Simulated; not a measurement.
Records of electronic-structure calculations.

```xyz
8
Lattice="3.072 0.000 0.000 -1.536 2.661 0.000 0.000 0.000 10.057" Properties=species:S:1:pos:R:3 pbc="T T T" subject="SiC (P6_3mc): from the cell to its phonons" method="DFT PBE+D3(BJ), scalar-relativistic, plane waves, PAW" program="unnamed code" settings_of_one_run="cutoff 420 eV, 9×9×4 k-mesh, fixed occupations" cost="3 runs, 39 min in all on 4 threads of Arm Neoverse N1, shared host (the runs of this entry)" notes="In the phonons the program treats the change of the C6 weights of the dispersion term with coordination only in part. With the macroscopic field of the longitudinal modes the top of the zone-centre spectrum lies at 965 cm⁻¹, against 916 cm⁻¹ without it. Averaged over orientations, the strongest Raman line at 532 nm and 300 K is at 781 cm⁻¹, among the modes without the field; their longitudinal partners can be Raman active too. These are harmonic frequencies at zero temperature: anharmonic shifts, linewidths and thermal expansion are left out." space_group_after_relaxation_within_0p01_a="P6_3mc" volume_per_atom="10.3 Å³" gap_on_the_k_mesh="2.34 eV" highest_optical_mode_at_the_zone_centre_no_lo_to_term="916 cm⁻¹" top_of_the_zone_centre_spectrum_with_the_field="965 cm⁻¹" lowest_optical_zone_centre_mode="190 cm⁻¹" mean_high_frequency_dielectric_constant="7.07" mean_static_dielectric_constant="10.5" largest_born_charge_third_of_the_trace="2.78 e" imaginary_modes_at_gamma_the_only_wavevector_solved="none"
Si    1.536    0.887    9.432
Si    0.000    1.774    4.403
Si    0.000    0.000    6.918
Si    0.000    0.000    1.890
C     1.536    0.887    7.541
C     0.000    1.774    2.512
C     0.000    0.000    5.033
C     0.000    0.000    0.004
```

[Logs are printed without paths, hosts, clocks, repeated set-up lines and the standing remarks that a program may print on its own settings, such as how far it seeks lower states.]

[Hosts, paths, dates, database ids (printed as entryN), source tags and the programs' standing remarks are cut or masked in the printed files.]
